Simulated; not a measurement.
# BP (F-43m): Zr_B, q = −1

One charge state (−1) of a substitutional impurity in BP (F-43m), run in a cell of 54 host atoms with 1 B taken out and 1 Zr put in.

Main program and level: unnamed code; plane-wave PAW DFT, r2SCAN; relaxation and single points of a defect supercell at fixed charge in a uniform background.

### Step 1. The structure

The cell holds 54 atoms: 26 B, 27 P and 1 Zr. Its edges and angles: a = 9.623 Å, b = 9.623 Å, c = 9.623 Å, α = 60.0°, β = 60.0°, γ = 60.0°. It derives from BP (space group F-43m). Nearest the centre at fractional (0.667, 0.333, 0.667): Zr47 at 0.00 Å, P22 at 1.96 Å, P40 at 1.96 Å, P24 at 1.96 Å, P28 at 1.96 Å, B41 at 3.21 Å, B35 at 3.21 Å, B29 at 3.21 Å. The cell carries charge −1.

The host's dielectric constants go in as inputs: 9.31 for the electrons alone, 9.42 with the ions, computed on the host (DFPT, PBEsol, on the r2SCAN cell), and a cell off the functional's own equilibrium shifts the ionic part.

The cell's shortest repeat is 9.6 Å.

### Step 2. Relaxation, r2SCAN

Each atom starts 0.05 Å or so off its site in a random direction: a symmetric start keeps its symmetry, and would miss off-centre moves and Jahn–Teller distortions. Forces are taken on a 2×2×2 shifted mesh. The cell holds 1 electron more than the neutral one, with a uniform background that keeps it neutral on the whole.

File qm1.relax/input.yaml:

```yaml
crystal:
  lattice:
    - [0.0, 6.80455623, 6.80455623]
    - [6.80455623, 0.0, 6.80455623]
    - [6.80455623, 6.80455623, 0.0]
  atoms:
    - { symbol: B, position: [0.0, 0.0, 0.0] }
    - { symbol: P, position: [0.25, 0.25, 0.25] }
    - { symbol: B, position: [0.0, 0.0, 0.33333333] }
    - { symbol: P, position: [0.25, 0.25, 0.58333333] }
    - { symbol: B, position: [0.0, 0.0, 0.66666667] }
    - { symbol: P, position: [0.25, 0.25, 0.91666667] }
    - { symbol: B, position: [0.0, 0.33333333, 0.0] }
    - { symbol: P, position: [0.25, 0.58333333, 0.25] }
    - { symbol: B, position: [0.0, 0.33333333, 0.33333333] }
    - { symbol: P, position: [0.25, 0.58333333, 0.58333333] }
    - { symbol: B, position: [0.0, 0.33333333, 0.66666667] }
    - { symbol: P, position: [0.25, 0.58333333, 0.91666667] }
    - { symbol: B, position: [0.0, 0.66666667, 0.0] }
    - { symbol: P, position: [0.25, 0.91666667, 0.25] }
    - { symbol: B, position: [0.0, 0.66666667, 0.33333333] }
    - { symbol: P, position: [0.25, 0.91666667, 0.58333333] }
    - { symbol: B, position: [0.0, 0.66666667, 0.66666667] }
    - { symbol: P, position: [0.25, 0.91666667, 0.91666667] }
    - { symbol: B, position: [0.33333333, 0.0, 0.0] }
    - { symbol: P, position: [0.58333333, 0.25, 0.25] }
    - { symbol: B, position: [0.33333333, 0.0, 0.33333333] }
    - { symbol: P, position: [0.58333333, 0.25, 0.58333333] }
    - { symbol: B, position: [0.33333333, 0.0, 0.66666667] }
    - { symbol: P, position: [0.58333333, 0.25, 0.91666667] }
    - { symbol: B, position: [0.33333333, 0.33333333, 0.0] }
    - { symbol: P, position: [0.58333333, 0.58333333, 0.25] }
    - { symbol: B, position: [0.33333333, 0.33333333, 0.33333333] }
    - { symbol: P, position: [0.58333333, 0.58333333, 0.58333333] }
    - { symbol: B, position: [0.33333333, 0.33333333, 0.66666667] }
    - { symbol: P, position: [0.58333333, 0.58333333, 0.91666667] }
    - { symbol: B, position: [0.33333333, 0.66666667, 0.0] }
    - { symbol: P, position: [0.58333333, 0.91666667, 0.25] }
    - { symbol: B, position: [0.33333333, 0.66666667, 0.33333333] }
    - { symbol: P, position: [0.58333333, 0.91666667, 0.58333333] }
    - { symbol: B, position: [0.33333333, 0.66666667, 0.66666667] }
    - { symbol: P, position: [0.58333333, 0.91666667, 0.91666667] }
    - { symbol: B, position: [0.66666667, 0.0, 0.0] }
    - { symbol: P, position: [0.91666667, 0.25, 0.25] }
    - { symbol: B, position: [0.66666667, 0.0, 0.33333333] }
    - { symbol: P, position: [0.91666667, 0.25, 0.58333333] }
    - { symbol: B, position: [0.66666667, 0.0, 0.66666667] }
    - { symbol: P, position: [0.91666667, 0.25, 0.91666667] }
    - { symbol: B, position: [0.66666667, 0.33333333, 0.0] }
    - { symbol: P, position: [0.91666667, 0.58333333, 0.25] }
    - { symbol: B, position: [0.66666667, 0.33333333, 0.33333333] }
    - { symbol: P, position: [0.91666667, 0.58333333, 0.58333333] }
    - { symbol: Zr, position: [0.66666667, 0.33333333, 0.66666667] }
    - { symbol: P, position: [0.91666667, 0.58333333, 0.91666667] }
    - { symbol: B, position: [0.66666667, 0.66666667, 0.0] }
    - { symbol: P, position: [0.91666667, 0.91666667, 0.25] }
    - { symbol: B, position: [0.66666667, 0.66666667, 0.33333333] }
    - { symbol: P, position: [0.91666667, 0.91666667, 0.58333333] }
    - { symbol: B, position: [0.66666667, 0.66666667, 0.66666667] }
    - { symbol: P, position: [0.91666667, 0.91666667, 0.91666667] }
  host:
    repeats: [3, 3, 3]
    atoms:
      - { symbol: B, position: [0.0, 0.0, 0.0] }
      - { symbol: P, position: [0.75, 0.75, 0.75] }
total_charge: -1
basis:
  ecutwfc: 500
  xc_grid: 2
hamiltonian:
  xc: r2scan
  pseudopotentials: { kind: paw, paw: { folder: soft_1 } }
kpoints:
  mp_grid: { grid: [2, 2, 2], shift: [0.5, 0.5, 0.5] }
scf:
  occupations: { method: fixed }
  max_iter: 80
output:
  forces: true
  charged_corrections:
    epsilon: 9.31
    static_epsilon: 9.42
    defect_position: [0.666667, 0.333333, 0.666667]
relax:
  f_tol: 0.02
  max_steps: 80
  random_displacement: { amplitude: 0.05, seed: 9620 }
checkpoint:
  write: "../qm1.relax.run"
  compress: false
  write_wavefunctions: true
  write_every: 100000
```

On the command line:

```bash
$ dft run input.yaml --threads 4 --pin off --max-ram 7536MiB --backend cpu --events-out ev --progress --plain --runs-dir out
```

Numbers of over 12 decimals in the logs are rounded to 6 here.

Log:

```text
[... repeated set-up lines and file paths are left out, and long positions are rounded to six places ...]
Engine: dft, aarch64-unknown-linux-gnu
Pseudopotentials: kind: paw
Pseudopotential: B, paw, valence charge 3, recommended cutoff 500 eV (meta_gga), soft_1/B.paw
Pseudopotential: P, paw, valence charge 5, recommended cutoff 500 eV (meta_gga), soft_1/P.paw
Pseudopotential: Zr, paw, valence charge 12, recommended cutoff 500 eV (meta_gga), soft_1/Zr.paw
Functional definition: r2SCAN
  parameter k0 = 0.174
  parameter k1 = 0.065
  parameter a1 = 4.9479
  exchange = r2scan_x(k0 = k0, k1 = k1, a1 = a1)
  correlation = r2scan_c
Crystal: 54 atoms, lattice volume = 630.129 Å³
Basis set: ecut = 500 eV, 16049 PW (Γ), exchange–correlation on 144×144×144 points (8 copies of the dense FFT grid, shifted against one another)
Bands: 167, of which v1, the nominal top of the filled ones, is band 113 counted from 1 (112 counted from 0)
Symmetry: 1 space group operations
k-points: 4 of 8 (time reversal used)
Non-local potential: B, projectors of the file, l = 0: 2, l = 1: 2, l = 2: 1
Non-local potential: P, projectors of the file, l = 0: 2, l = 1: 2, l = 2: 1
Non-local potential: Zr, projectors of the file, l = 0: 3, l = 1: 2, l = 2: 2, l = 3: 1
PAW form: soft (Blöchl's): semilocal exchange-correlation on the pseudo side does not see the compensation charge
PAW frozen core: B, regenerated for the run's functional (the file was generated under x = pbe(κ = 0.804, μ = 0.219515), c = pbe(β = 0.066725))
PAW frozen core: P, regenerated for the run's functional (the file was generated under x = pbe(κ = 0.804, μ = 0.219515), c = pbe(β = 0.066725))
PAW frozen core: Zr, regenerated for the run's functional (the file was generated under x = pbe(κ = 0.804, μ = 0.219515), c = pbe(β = 0.066725))
PAW one-centre angular grid: B, 302 points (default); XC on 223 of its mesh's 2233 points in the sphere
PAW one-centre angular grid: P, 302 points (default); XC on 160 Gauss nodes
PAW one-centre angular grid: Zr, 590 points (default); XC on 160 Gauss nodes
Initial density: superposition of atomic densities (chi_scale 0.1, normalization cell, long waves kept (reshape's long-wave potential 0.13 eV rms))
Initial wavefunctions: pseudopotential atomic-orbital guess
Functional: x = r2scan, c = r2scan; τ floored in thin density (d = 2e-4 eV/Å³)
SCF iter   1: F=—  HF=-28784.680992 eV  |F-HF|=—  |Δ(HF+E_count)|=         —  Δρ=9.79e-2  dr2=1.41e2  dr2_τ=8.30e0  ethr=3.10e-3  ⟨swp⟩=6.2  Hψ=2605  notcnv=0  defer=208
preconditioner: auto → Resta (q_TF=auto, 2.300 Å⁻¹)  ε∞=4.6  [insulator: Δε(μ)=0.077 eV  Ē_g=11.520 eV  n_scr=136 (ndim 8)  ℏωp=21.8 eV  f_vac=0.000  ε∞_Penn≈4.6]
SCF iter   2: F=—  HF=-28762.084553 eV  |F-HF|=—  |Δ(HF+E_count)|=    2.26e1  Δρ=4.67e-2  dr2=1.41e1  dr2_τ=2.80e0  ethr=3.10e-3  ⟨swp⟩=5.0  Hψ=1313  notcnv=0  defer=204
SCF iter   3: F=—  HF=-28761.114876 eV  |F-HF|=—  |Δ(HF+E_count)|=   9.70e-1  Δρ=2.37e-2  dr2=3.39e0  dr2_τ=1.21e-1  ethr=3.10e-3  ⟨swp⟩=2.8  Hψ=1164  notcnv=0  defer=203
SCF iter   4: F=—  HF=-28760.892455 eV  |F-HF|=—  |Δ(HF+E_count)|=   2.22e-1  Δρ=3.48e-3  dr2=9.84e-2  dr2_τ=8.34e-3  ethr=1.50e-3  ⟨swp⟩=3.0  Hψ=1107  notcnv=0  defer=206
SCF iter   5: F=—  HF=-28760.906062 eV  |F-HF|=—  |Δ(HF+E_count)|=   1.36e-2  Δρ=1.09e-3  dr2=6.41e-3  dr2_τ=4.82e-4  ethr=4.35e-5  ⟨swp⟩=4.0  Hψ=973  notcnv=0  defer=208
SCF iter   6: F=—  HF=-28760.908138 eV  |F-HF|=—  |Δ(HF+E_count)|=   2.08e-3  Δρ=4.77e-4  dr2=1.76e-3  dr2_τ=1.09e-4  ethr=2.83e-6  ⟨swp⟩=2.0  Hψ=1128  notcnv=0  defer=208
SCF iter   7: F=—  HF=-28760.908045 eV  |F-HF|=—  |Δ(HF+E_count)|=   9.22e-5  Δρ=1.21e-4  dr2=8.63e-5  dr2_τ=6.23e-6  ethr=7.81e-7  ⟨swp⟩=2.0  Hψ=934  notcnv=0  defer=208
SCF iter   8: F=-28760.908056 eV  HF=-28760.908056 eV  |F-HF|=8.25e-8  |Δ(HF+E_count)|=   1.04e-5  Δρ=2.12e-5  dr2=2.23e-6  dr2_τ=2.46e-7  ethr=4.42e-9  ⟨swp⟩=6.0  Hψ=2238  notcnv=0
SCF 1 converged in 8 iterations: F = -28760.908056 eV  dr2 = 2.23e-6
  greatest PAW one-centre occupation: 1.009 electrons in one spin orbital (limit 2), on the Zr atom at site 46 (counted from 0), in its partial waves of l = 0
relax step   1: F+E_penalty+E_count = -28760.90805598 eV  Δ(F+E_penalty+E_count) = +0.000e0 eV  max|allowed force component| = 9.594e0 eV/Å  Δτ_max = 0.0000 Å  (8 SCF iters, dr2 threshold 1.00e-5 eV, accepted)
[... the SCF cycles and remarks between the steps are left out from here to the last step ...]
relax step   2: F+E_penalty+E_count = -28768.88689688 eV  Δ(F+E_penalty+E_count) = -7.979e0 eV  max|allowed force component| = 3.953e0 eV/Å  Δτ_max = 0.1949 Å  (6 SCF iters, dr2 threshold 1.00e-4 eV, accepted)
relax step   3: F+E_penalty+E_count = -28771.57593023 eV  Δ(F+E_penalty+E_count) = -2.689e0 eV  max|allowed force component| = 7.739e-1 eV/Å  Δτ_max = 0.1963 Å  (6 SCF iters, dr2 threshold 1.00e-4 eV, accepted)
relax step   4: F+E_penalty+E_count = -28771.78065780 eV  Δ(F+E_penalty+E_count) = -2.047e-1 eV  max|allowed force component| = 4.642e-1 eV/Å  Δτ_max = 0.1276 Å  (6 SCF iters, dr2 threshold 3.74e-5 eV, accepted)
relax step   5: F+E_penalty+E_count = -28771.96372899 eV  Δ(F+E_penalty+E_count) = -1.831e-1 eV  max|allowed force component| = 4.015e-1 eV/Å  Δτ_max = 0.1938 Å  (7 SCF iters, dr2 threshold 1.35e-5 eV, accepted)
relax step   6: F+E_penalty+E_count = -28772.27107194 eV  Δ(F+E_penalty+E_count) = -3.073e-1 eV  max|allowed force component| = 4.887e-1 eV/Å  Δτ_max = 0.1968 Å  (6 SCF iters, dr2 threshold 5.80e-5 eV, accepted)
relax step   7: F+E_penalty+E_count = -28772.42484306 eV  Δ(F+E_penalty+E_count) = -1.538e-1 eV  max|allowed force component| = 3.612e-1 eV/Å  Δτ_max = 0.1953 Å  (6 SCF iters, dr2 threshold 1.00e-4 eV, accepted)
relax step   8: F+E_penalty+E_count = -28772.45704909 eV  Δ(F+E_penalty+E_count) = -3.221e-2 eV  max|allowed force component| = 1.078e-1 eV/Å  Δτ_max = 0.0513 Å  (5 SCF iters, dr2 threshold 7.13e-5 eV, accepted)
relax step   9: F+E_penalty+E_count = -28772.46594054 eV  Δ(F+E_penalty+E_count) = -8.891e-3 eV  max|allowed force component| = 6.640e-2 eV/Å  Δτ_max = 0.0271 Å  (6 SCF iters, dr2 threshold 1.04e-6 eV, accepted)
SCF iter   1: F=—  HF=-28772.465447 eV  |F-HF|=—  |Δ(HF+E_count)|=         —  Δρ=4.84e-4  dr2=1.13e-3  dr2_τ=4.58e-3  ethr=4.96e-6  ⟨swp⟩=6.0  Hψ=1373  notcnv=0  defer=208
SCF iter   2: F=—  HF=-28772.467483 eV  |F-HF|=—  |Δ(HF+E_count)|=   2.04e-3  Δρ=2.74e-4  dr2=2.82e-4  dr2_τ=7.48e-6  ethr=5.00e-7  ⟨swp⟩=2.0  Hψ=1160  notcnv=0  defer=208
SCF iter   3: F=—  HF=-28772.467501 eV  |F-HF|=—  |Δ(HF+E_count)|=   1.78e-5  Δρ=4.89e-5  dr2=2.74e-5  dr2_τ=2.82e-6  ethr=1.25e-7  ⟨swp⟩=2.0  Hψ=929  notcnv=0  defer=208
SCF iter   4: F=—  HF=-28772.467273 eV  |F-HF|=—  |Δ(HF+E_count)|=   2.28e-4  Δρ=1.71e-5  dr2=3.58e-6  dr2_τ=4.17e-7  ethr=1.21e-8  ⟨swp⟩=3.0  Hψ=951  notcnv=0  defer=208
SCF iter   5: F=—  HF=-28772.467273 eV  |F-HF|=—  |Δ(HF+E_count)|=   7.21e-8  Δρ=5.64e-6  dr2=1.39e-7  dr2_τ=1.01e-8  ethr=1.58e-9  ⟨swp⟩=2.0  Hψ=925  notcnv=0  defer=208
SCF iter   6: F=-28772.467273 eV  HF=-28772.467273 eV  |F-HF|=1.90e-9  |Δ(HF+E_count)|=   1.03e-7  Δρ=1.16e-6  dr2=9.02e-9  dr2_τ=5.05e-10  ethr=4.42e-11  ⟨swp⟩=5.5  Hψ=2066  notcnv=0
SCF 10 converged in 6 iterations: F = -28772.467273 eV  dr2 = 9.02e-9
relax step  10: F+E_penalty+E_count = -28772.46727277 eV  Δ(F+E_penalty+E_count) = -1.332e-3 eV  max|allowed force component| = 6.357e-3 eV/Å  Δτ_max = 0.0091 Å  (6 SCF iters, accepted)
NSCF: frozen V_eff on 4 k-points
the band table was solved once a step of the walk had ended and its energy, with any forces and stress, was formed, with the checks that follow a solve (4028 applications of the Hamiltonian). They found nothing against the state; [...]
iter 1 solved again at ethr=4.01e-12 eV; its pass at ethr=3.10e-3 eV (dr2=9.06e-9 eV) is discarded
SCF iter   1: F=—  HF=-28772.467273 eV  |F-HF|=—  |Δ(HF+E_count)|=         —  Δρ=1.16e-6  dr2=9.04e-9  dr2_τ=5.06e-10  ethr=4.01e-12  ⟨swp⟩=1.0  Hψ=1868  notcnv=0
SCF iter   2: F=-28772.467273 eV  HF=-28772.467273 eV  |F-HF|=1.87e-9  |Δ(HF+E_count)|=   2.59e-9  Δρ=7.11e-7  dr2=2.68e-9  dr2_τ=8.75e-11  ethr=4.00e-12  ⟨swp⟩=3.0  Hψ=1277  notcnv=0
SCF 11 converged in 2 iterations: F = -28772.467273 eV  dr2 = 2.68e-9
NSCF: frozen V_eff on 4 k-points
the band table was solved once a step of the walk had ended and its energy, with any forces and stress, was formed, with the checks that follow a solve (2478 applications of the Hamiltonian). They found nothing against the state; [...]
SCF converged after 2 iterations
Free energy (F): -28772.467273 eV
Harris-Foulkes:  -28772.467273 eV  (|F-HF|=1.87e-9)
Internal energy: -28772.467273 eV  (E = F + TS)
E sigma→0 (E₀):  -28772.467273 eV
Fermi energy:    10.664986 eV
--- Per-component energies (eV) ---
  E_band       = 453.971351
  E_kinetic    = 3575.530329
  E_local      = -2460.853466  (includes V_loc(G=0)·N_el)
  E_nonlocal   = 1124.447542
  E_hartree    = 788.218916
  E_xc         = -2878.801757
  E_vxc        = -3134.299602  (∫ρ·V_xc dr)
  E_paw        = -20336.481696  (= ΣΔE_a)
  E_vpaw       = -372.572122  (= ΣTr[D̂ρ^β])
  E_aug_tail   = -0.000003  (compensation charges beyond the density's cutoff)
  E_vtau       = 145.280850  (kinetic-family band-sum trace: ∫τ·v_τ [+ j·A + Jᵃ·Aᵃ] dr)
  E_ewald      = -8581.430157
  E_core_change = -3.096980  (= ΣΔE_core)
  E_smearing   = -0.000000  (= −TS)
  E_closure    = -0.000000  (closes the sum)
  E_deformation_potential = -16.848559  (in the stress; not in F)
  Σ components = -28772.467273   (vs F -28772.467273, Δ=0.00e0)
--- Forces (eV/Å), atoms counted from 1 ---
  atom   1  B      0.00154422     0.00004561    -0.00247939
  atom   2  P      0.00228455    -0.00185855    -0.00131315
  [... 19 atoms left out ...]
  atom  22  P     -0.00639050    -0.00312109     0.00487971
  [... 1 atom left out ...]
  atom  24  P     -0.00019509    -0.00018846    -0.00094062
  atom  25  B     -0.00256920     0.00189609     0.00172651
  [... 2 atoms left out ...]
  atom  28  P     -0.00188036    -0.00005470    -0.00082981
  atom  29  B      0.00433596     0.00195873    -0.00171371
  [... 5 atoms left out ...]
  atom  35  B      0.00106695     0.00018913    -0.00128910
  [... 4 atoms left out ...]
  atom  40  P     -0.00016380    -0.00278768    -0.00149362
  atom  41  B      0.00202527     0.00254559    -0.00228452
  [... 3 atoms left out ...]
  atom  45  B     -0.00094638    -0.00088766     0.00169045
  [... 1 atom left out ...]
  atom  47  Zr    -0.00251730    -0.00125029     0.00337912
  [... 7 atoms left out ...]
  max |Σ_I F_I| component: 3.11e-3 eV/Å
--- Charged-cell corrections in eV (Makov–Payne, q = -1.000 e, ε = 9.420) ---
  F (periodic)     = -28772.467273  (uncorrected; the corrections below are reported, never added to it)
  E_corr1          = +0.257494  (monopole, q²α_M/2εL)
  F Makov-Payne    = -28772.209779  (F + E_corr1; no measured alignment; for a localised charge, not one spread in a band: unchecked)
  no potential alignment in this run, which stands beside a crystal: run the host's input off dft write-host-input, and read the two finished runs by dft place-levels (neither reads a slab, a wire or a sheet, whose cell leaves a vacuum)
--- Band table (eV) ---
  k-point 0: bands = ["-39.7868", "-17.4001", "-17.3997", "-17.3484", [... 159 left out ...] "16.1337", "16.1338", "16.3312", "16.3314"]
  k-point 1: bands = ["-39.7868", "-17.4001", "-17.3997", "-17.3484", [... 159 left out ...] "15.9139", "15.9962", "16.1205", "16.1475"]
  [... further k-points left out ...]
--- Relaxed structure (10 steps of the walk, 10 accepted, 0 SCFs on fresh bases) ---
  F+E_penalty+E_count = -28772.46727277 eV   max|allowed force component| = 6.357e-3 eV/Å
  atoms:
    - { symbol: B, position: [0.000688, 0.001855, 0.001423] }
    - { symbol: P, position: [0.249402, 0.252392, 0.250159] }
    [... 19 atoms left out ...]
    - { symbol: P, position: [0.538458, 0.206028, 0.539318] }
    [... 1 atom left out ...]
    - { symbol: P, position: [0.580666, 0.248207, 0.933810] }
    - { symbol: B, position: [0.333171, 0.334427, 0.004015] }
    [... 2 atoms left out ...]
    - { symbol: P, position: [0.580693, 0.600467, 0.581433] }
    - { symbol: B, position: [0.321883, 0.338773, 0.671944] }
    [... 5 atoms left out ...]
    - { symbol: B, position: [0.333207, 0.670767, 0.667620] }
    [... 4 atoms left out ...]
    - { symbol: P, position: [0.932893, 0.248235, 0.581443] }
    - { symbol: B, position: [0.671245, -0.010555, 0.671943] }
    [... 3 atoms left out ...]
    - { symbol: B, position: [0.671226, 0.338766, 0.322739] }
    [... 1 atom left out ...]
    - { symbol: Zr, position: [0.635357, 0.302958, 0.636403] }
    [... 7 atoms left out ...]
```

Run time: 4.9 min. Hardware: 4 threads of Arm Neoverse V1, shared host; peak memory 3.1 GiB; 19 min of CPU time.

The steps of the relaxation:

```
step  energy less that of the first step (eV)  largest force component (eV/Å)
   1                                   0.0000                          9.5937
   2                                  -7.9788                          3.9525
   3                                 -10.6679                          0.7739
   4                                 -10.8726                          0.4642
   5                                 -11.0557                          0.4015
   6                                 -11.3630                          0.4887
   7                                 -11.5168                          0.3612
   8                                 -11.5490                          0.1078
   9                                 -11.5579                          0.0664
  10                                 -11.5592                          0.0064
```

The atoms that moved most (Å, from the sites as typed, ahead of the random displacement, the mean shift of all atoms taken out):

```
atom      dx      dy      dz  length
 P22  -0.601  -0.601  -0.602   1.041
Zr47  -0.415  -0.415  -0.417   0.720
 P24   0.102   0.102  -0.027   0.147
 P28   0.101  -0.027   0.102   0.146
 P40  -0.027   0.101   0.101   0.146
 B29   0.071  -0.038  -0.038   0.089
 B41  -0.038   0.071  -0.038   0.089
 B45  -0.037  -0.037   0.071   0.088
```

The largest force component ends at 0.0064 eV/Å, within the tolerance of 0.02 eV/Å. The energy fell by 11.56 eV, counted from the randomly displaced start.

Neighbours of Zr47 at the end:

```
atom  distance (Å)
 P22         2.286
 P24         2.451
 P28         2.452
 P40         2.452
 B29         2.717
 B41         2.717
 B45         2.718
 B25         3.311
 B37         3.312
 B35         3.312
  B5         3.313
 B51         3.314
  B9         3.314
```

Among the atoms that came to bonding distance: P22–P4 2.46 Å (from 3.21); P22–P20 2.46 Å (from 3.21); P22–P34 2.46 Å (from 3.21).

[end of part 1 of 2]

[Logs are printed without paths, hosts, clocks, repeated set-up lines and the standing remarks that a program may print on its own settings, such as how far it seeks lower states.]

[Hosts, paths, dates, database ids (printed as entryN), source tags and the programs' standing remarks are cut or masked in the printed files.]

[A defect's name tells the site on which it was built; relaxed atoms can leave that site.]

[For some hosts the program warned that the k-mesh of the response run may be too coarse for force constants and the static dielectric constant; such warnings are not shown here.]
